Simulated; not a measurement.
# F_i (4-fold void) (+1) in a 48-atom cell of ScF3 (Pm-3m), part 2 of 2

Wanted: the geometry of F_i (4-fold void) at charge +1 in ScF3 (Pm-3m), and the states that it brings. We take a cell of 48 host atoms with 1 F put in.

Plane-wave PAW DFT, PBEsol; relaxation and single points of a defect supercell at fixed charge in a uniform background.

So far. Step 2 (Relaxing the atoms, PBEsol): Among the atoms that came to bonding distance: F20–F49 1.68 Å (from 2.00); F21–F49 1.71 Å (from 2.02).

### 3. Single point

Level of this step: plane-wave PAW DFT, PBEsol; single point of a charged defect supercell on the structure relaxed with PBEsol.

The relaxed structure is kept and the sampling changed to a 2×2×2 shifted mesh. This run also reports how far each state near the gap is spread.

The sampling is now a 2×2×2 shifted mesh.

File qp1.point/input.yaml:

```yaml
crystal:
  checkpoint: "../qp1.relax_smeared.run"
  host: checkpoint
total_charge: 1
basis:
  ecutwfc: 420
  xc_grid: 2
hamiltonian:
  xc: pbesol
kpoints:
  mp_grid: { grid: [2, 2, 2], shift: [0.5, 0.5, 0.5] }
scf:
  occupations: { method: fermi_dirac, width: 0.01 }
  max_iter: 100
output:
  forces: true
  eigenvalues: true
  charged_corrections:
    epsilon: 2.25
    static_epsilon: 8.33
    defect_position: [0.250965, 0.749035, 0.374517]
  eigenstates: { localisation: true }
  populations: true
  band_densities: [{ bands: [v1, v1] }, { bands: [c1, c1] }]
  write_density: true
  write_potential: true
  volumetric_format: npy
checkpoint:
  read: "../qp1.relax_smeared.run"
  write: "../qp1.point.run"
  compress: false
  write_wavefunctions: false
  write_every: 100000
```

Run with:

```
$ dft run input.yaml --threads 4 --pin off --max-ram 6594MiB --backend cpu --events-out ev --progress --plain --runs-dir out
```

Numbers of over 12 decimals in the logs are rounded to 6 here.

The log of the run:

```text
[...]
crystal.checkpoint: the structure is that of <dir>, a `relax` run, at its step 11: its result, under pbesol at a charge of 1 e; 49 atoms read, 0 with a starting moment; crystal.structure_sha256 for this input is
[...]
Crystal: 49 atoms, lattice volume = 779.863 Å³
Basis set: ecut = 420 eV, 15171 PW (Γ), exchange–correlation on 128×128×160 points (8 copies of the dense FFT grid, shifted against one another)
Bands: 244, of which v1, the nominal top of the filled ones, is band 195 counted from 1 (194 counted from 0)
Symmetry: 1 space group operations
[...]
k-points: 4 of 8 (time reversal used)
[...]
Stability of the state it starts from, as read at its close in the unpolarized treatment: not read negative (Ritz values of 1 − χ₀K, real part plus size of imaginary part, from 1.0 to 1.0, by its mixing steps under no symmetry)
[...]
iter 1 solved again at ethr=1.51e-7 eV; its pass at ethr=3.10e-3 eV (dr2=5.89e-4 eV) is discarded
SCF iter   1: F=—  HF=-55039.073956 eV  |F-HF|=—  |Δ(HF+E_count)|=         —  Δρ=4.56e-4  dr2=1.29e-3  ethr=1.51e-7  ⟨swp⟩=4.0  Hψ=5742  notcnv=0
eigensolver tolerance schedule calibrated: the retry pair's looser diagonalisation under-reported the residual by θ = 0.54 (0.13/decade); [...]
[...]
SCF iter   2: F=—  HF=-55039.073643 eV  |F-HF|=—  |Δ(HF+E_count)|=   3.13e-4  Δρ=2.10e-4  dr2=1.07e-4  ethr=1.51e-7  ⟨swp⟩=2.0  Hψ=1740  notcnv=0
[...]
SCF iter   7: F=-55039.074750 eV  HF=-55039.074750 eV  |F-HF|=9.55e-9  |Δ(HF+E_count)|=   1.05e-8  Δρ=2.57e-6  dr2=4.14e-8  ethr=1.61e-11  ⟨swp⟩=6.2  Hψ=5693  notcnv=0
SCF 1 converged in 7 iterations: F = -55039.074750 eV  dr2 = 4.14e-8
[...]
SCF converged after 7 iterations
Free energy (F): -55039.074750 eV
[...]
Internal energy: -55039.074750 eV  (E = F + TS)
E sigma→0 (E₀):  -55039.074750 eV
Fermi energy:    0.455403 eV
[...]
--- Forces (eV/Å), atoms counted from 1 ---
  atom   1  Sc     0.00458213     0.00725791     0.00015362
  atom   2  Sc     0.01164552     0.00458522     0.00880479
  atom   3  Sc    -0.01643703     0.01535298     0.02495872
  [... 1 atom left out ...]
  atom   5  Sc     0.01825255    -0.00781776    -0.00664076
  atom   6  Sc    -0.00091746     0.00134775     0.00035860
  [... 2 atoms left out ...]
  atom   9  F      0.00000168     0.00586056     0.00896100
  [... 1 atom left out ...]
  atom  11  F     -0.00188784    -0.00241877    -0.00669825
  [... 6 atoms left out ...]
  atom  18  F      0.00934013    -0.00959941    -0.00371858
  [... 1 atom left out ...]
  atom  20  F     -0.00722029    -0.01355735    -0.01988598
  atom  21  F     -0.00178253    -0.00089330    -0.00321466
  [... 3 atoms left out ...]
  atom  25  Sc    -0.01911129    -0.00147101    -0.00155463
  [... 23 atoms left out ...]
  atom  49  F      0.01532788     0.00470012     0.00957856
  max |Σ_I F_I| component: 1.02e-5 eV/Å
--- Charged-cell corrections in eV (Makov–Payne, q = +1.000 e, ε = 2.250 of the electrons, 8.330 with the ions) ---
[...]
E_corr1          = +0.980760  (monopole, q²α_M/2εL)
  F Makov-Payne    = n/a  (the rows are of the electrons' constant alone; dft place-levels tells what screens the charge)
[...]
--- Band table (eV) ---
[...]
[... further k-points left out ...]
--- Löwdin populations: 49 sites ---
  site symbol       q [e]
     0     Sc      9.5452
     1     Sc      9.5495
     2     Sc      9.5580
  [... 1 atom left out ...]
     4     Sc      9.5599
     5     Sc      9.5533
  [... 2 atoms left out ...]
     8      F      7.4559
  [... 1 atom left out ...]
    10      F      7.4556
  [... 6 atoms left out ...]
    17      F      7.4518
  [... 1 atom left out ...]
    19      F      7.1957
    20      F      7.2331
  [... 3 atoms left out ...]
    24     Sc      9.5565
  [... 23 atoms left out ...]
    48      F      7.0071
  spilling = 0.002165 (of n_electrons = 390.000000)
--- Band densities, each state counted as filled ---
  window                                       electrons  max residual (eV)  cut levels
  bands: [v1, v1]                               2.000000             3.2e-9           0
  bands: [c1, c1]                               2.000000             5.8e-5           0
```

It took 41 s on 4 threads of Arm Neoverse V2, shared host; peak memory 3.5 GiB; 2.6 min of CPU time.

Reading the cycles: dr2 is the Hartree energy of the density residual (eV), the measure of convergence; HF is the Harris–Foulkes estimate of the energy, which meets the free energy F at convergence.

Under PBEsol at a 2×2×2 shifted mesh the largest force component on this structure is 0.02 eV/Å.

From eigenstates.tsv, first k-point; energies on the run's zero. The participation number counts the atoms that a state is spread over, of 49; bands count from 0.

```csv
spin,band,energy (eV),occupation,participation,largest share on,share
both,189,-0.371,2.00,21.7,F16,0.09
both,190,-0.358,2.00,21.4,F34,0.10
both,191,-0.320,2.00,17.0,F17,0.10
both,192,-0.248,2.00,18.5,F35,0.10
both,193,-0.239,2.00,18.2,F40,0.09
both,194,-0.195,2.00,13.7,F33,0.12
both,195,1.098,0.00,2.9,F49,0.46
both,196,6.057,0.00,6.5,Sc6,0.26
both,197,6.072,0.00,12.6,Sc6,0.17
both,198,6.174,0.00,16.4,Sc6,0.11
both,199,6.204,0.00,15.9,Sc3,0.11
```

Under PBEsol at the first k-point of a 2×2×2 shifted mesh, the highest filled state is spread over 14 of 49 atoms, and the lowest empty one, 1.29 eV above it, is spread over 3 of 49 atoms.

Löwdin populations of the atoms near the centre, and their excess over far atoms of the same element, which can also hold differences between inequivalent host sites (the log counts sites from 0):

```csv
atom,distance from the centre (Å),electrons,excess
F49,0.13,7.007,-0.432
F21,1.58,7.233,-0.206
F20,1.81,7.196,-0.244
F11,2.42,7.456,0.016
F9,2.48,7.456,0.016
Sc6,2.85,9.553,0.007
Sc3,2.87,9.558,0.012
Sc5,3.04,9.560,0.013
```

Smooth density of the highest filled band in the ab plane at fractional z = 0.375, through the centre, with atoms of Sc and F within 0.45 Å of it.

Values in units of 1e-2 Å⁻³, 13 rows by 16 columns, each cell a mean:
```
0.1 0.0 0.0 0.0 0.0 0.0 0.0 0.0 0.0 0.0 0.0 0.0 0.0 0.1 0.6 0.8
0.6 0.0 0.0 0.0 0.0 0.0 0.0 0.0 0.0 0.0 0.0 0.0 0.0 0.0 0.8 2.8
0.1 0.0 0.0 0.1 0.0 0.0 0.0 0.0 0.0 0.0 0.0 0.0 0.1 0.0 0.0 0.2
0.0 0.0 0.0 0.1 0.1 0.0 0.0 0.0 0.0 0.0 0.0 0.1 0.1 0.0 0.0 0.0
0.0 0.0 0.0 0.0 0.0 0.0 0.0 0.1 0.3 0.2 0.0 0.0 0.0 0.0 0.0 0.0
0.0 0.0 0.0 0.0 0.0 0.0 0.0 0.0 0.1 0.1 0.0 0.0 0.0 0.0 0.0 0.0
0.0 0.0 0.0 0.0 0.0 0.0 0.0 0.0 0.0 0.0 0.0 0.0 0.0 0.0 0.0 0.1
0.0 0.0 0.0 0.0 0.0 0.0 0.0 0.0 0.0 0.0 0.0 0.0 0.0 0.0 0.0 0.0
0.0 0.0 0.0 0.0 0.0 0.0 0.0 0.2 0.2 0.0 0.0 0.0 0.0 0.0 0.0 0.0
0.4 0.1 0.0 0.0 0.0 0.0 0.0 0.0 0.1 0.0 0.0 0.0 0.0 0.0 0.1 0.5
3.9 0.7 0.0 0.0 0.0 0.0 0.0 0.0 0.0 0.0 0.0 0.0 0.0 0.0 0.0 1.0
0.5 0.2 0.0 0.0 0.0 0.0 0.0 0.0 0.0 0.0 0.0 0.0 0.0 0.0 0.0 0.3
0.1 0.0 0.0 0.0 0.0 0.0 0.0 0.0 0.0 0.0 0.0 0.0 0.0 0.0 0.0 0.0
```
Columns run along a (9.0 Å), rows up along b (9.0 Å). Atoms in or near the plane, at fractional coordinates: Sc at (0.99, 0.68), Sc at (0.51, 0.83), F at (0.49, 0.34), F at (0.02, 0.16), F at (0.75, 0.75), F at (0.25, 0.74).

Smooth density of the lowest empty band in the ab plane at fractional z = 0.375, through the centre, with atoms of Sc and F within 0.45 Å of it.

Ten steps, logarithmic in the rise over the least value, from '_' (0.0 Å⁻³) to '@' (2.5 Å⁻³), each cell a mean:
```
__________________________________________________
__________....____________________________________
__________..::..__________________________________
________..::::..__________________________________
________::**##==__________________________________
________::##@@##::________________________________
________::##@@**::________________________________
__________==##**::________________________________
____________..::..________________________________
__________....____________________________________
__________________________________________________
__________________________________________________
__________________________________________________
__________________________________________________
__________________________________________________
__________________________________________________
__________________________________________________
__________________________________________________
__________________________________________________
__________________________________________________
__________________________________________________
__________________________________________________
__________________________________________________
__________________________________________________
```
Columns run along a (9.0 Å), rows up along b (9.0 Å). Atoms in or near the plane, at fractional coordinates: Sc at (0.99, 0.68), Sc at (0.51, 0.83), F at (0.49, 0.34), F at (0.02, 0.16), F at (0.75, 0.75), F at (0.25, 0.74).

Electrostatic potential energy in the ab plane at fractional z = 0.375, through the centre, with atoms of Sc and F within 0.45 Å of it. With pseudopotentials it is smooth inside the atoms' cores, unlike the true potential.

Values in eV, 13 rows by 16 columns, each cell a mean:
```
  6   6   7   6   5   5   0  -6  -4   3   7   9   9   9   6   4
  2   7   7   4   0   4  -4 -27 -33 -14   3   7   8   8   1 -16
  1   6   3 -22 -16   4   2 -15 -31 -23  -5 -28 -20   1  -1  -5
-17   0   2 -26 -37  -5   6   2  -6  -4   1 -20 -34 -12 -17 -30
-34 -10   3   2  -5   4   7   4 -18  -7   7   7   3   2 -11 -34
-12  -4   4   5   5   6   6   6   2   1   8   9   9   7   3  -6
  5   5   7   8   8   7   6   4   5   7   8   9   9   9   8   7
  9   9   8   9   9   8   6  -7  -4   5   8   9   9   9   9   9
  9   9   9   9   9   9   8 -12 -24   2   8   9   9   9   9   9
  8   9   9   9   9   9   9   8   4   7   8   9   9   9   8   7
-19   5   9   9   9   9   9   9   9   9   9   9   9   8   7 -13
-18   0   8   9   9   9   9   9   9   9   9   9   9   8   7  -2
  4   5   7   8   8   7   6   6   7   8   9   9   9   9   7   5
```
Columns run along a (9.0 Å; values clipped at the 3rd and 97th percentile), rows up along b (9.0 Å). Atoms in or near the plane, at fractional coordinates: Sc at (0.99, 0.68), Sc at (0.51, 0.83), F at (0.49, 0.34), F at (0.02, 0.16), F at (0.75, 0.75), F at (0.25, 0.74).

From the caveats of place-levels on the PBEsol run of this state at a 2×2×2 shifted mesh, each cut to its opening words:

- charge +1: how wide its charge is, is not read beside other atoms or cores, and a band state would take no correction
- charge +1: its alignment with the host at atomic sites is doubtful: the mean over the far sites moves by -0.1129 eV from their farther parts to their nearer, more than [...]
- charge +1: its displacements don't fall off away from the defect: farther atoms stand 0.095 Å off the host's places

### 4. Summary of results

```
charge                                                                 : +1
total moment                                                           : none, the run has no spin polarisation
energy gained in the first finished relaxation of this state as set up : 1.76 eV, from the start as set up
largest displacement from the places given at the start                : 0.47 Å
neighbours of F49                                                      : F 1.68, F 1.71, F 2.44, F 2.46, Sc 2.76, Sc 2.96, Sc 2.97 Å
highest filled state at the first k-point                              : spread over 14 of 49 atoms
lowest empty state at the first k-point                                : 1.29 eV above it, spread over 3 of 49 atoms
```

At charge +1 the cell relaxes by 1.76 eV from its start (a figure that depends in part on that start) in its first finished relaxation; after the last one (PBEsol) atoms stand up to 0.47 Å from the places given at the start; at the first k-point the highest filled state is spread over 14 of 49 atoms and the lowest empty one lies 1.29 eV above it. place-levels (PBEsol) holds charge +1 at 0 μB, and puts (+1/0) at -0.05 eV above the valence top, with a gap of 6.26 eV. The energy fell by 1.758 eV from the randomly displaced start; against the sites as typed, F9 ends farthest off, by 0.47 Å, once the mean shift is taken out. Fixed occupations did not converge here, and a width of 0.01 eV did. What this leaves open: the images are only 9.0 Å apart; PBEsol makes the gap too small and tends to spread out bound carriers.

[Logs are printed without paths, hosts, clocks, repeated set-up lines and the standing remarks that a program may print on its own settings, such as how far it seeks lower states.]

[Hosts, paths, dates, database ids (printed as entryN), source tags and the programs' standing remarks are cut or masked in the printed files.]

[A defect's name tells the site on which it was built; relaxed atoms can leave that site.]

[For some hosts the program warned that the k-mesh of the response run may be too coarse for force constants and the static dielectric constant; such warnings are not shown here.]
